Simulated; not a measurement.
# Calculated records

```
! title: The energy per atom of CaBr2 (Pnnm)
! method: plane-wave PAW DFT, r2SCAN; relaxation of a reference phase for chemical potentials; PAW set soft_1
! program: unnamed code
! settings: cutoff 500 eV, 4×4×6 k-mesh, smearing width 0.01 eV, PAW set soft 1
! cost: 1 run, 32 s in all on 4 threads of Arm Neoverse V1, shared host (the runs of this entry)
! formation energy from Ca (fcc) and Br (solid Br2 (Cmce)): -2.306 eV/atom
! volume per atom, start and end: 33.44 and 33.02 Å³
! cell vectors at the end, lengths: 6.587, 6.935, 4.337 Å
CELL_PARAMETERS angstrom
6.58705 0.00000 0.00000
0.00000 6.93537 0.00000
0.00000 0.00000 4.33703
ATOMIC_POSITIONS crystal
Ca 0.00000 0.00000 0.00000
Ca 0.50000 0.50000 0.50000
Br 0.26389 0.33748 0.00000
Br 0.73611 0.66252 0.00000
Br 0.76389 0.16252 0.50000
Br 0.23611 0.83748 0.50000
```

[Logs are printed without paths, hosts, clocks, repeated set-up lines and the standing remarks that a program may print on its own settings, such as how far it seeks lower states.]

[Hosts, paths, dates, database ids (printed as entryN), source tags and the programs' standing remarks are cut or masked in the printed files.]
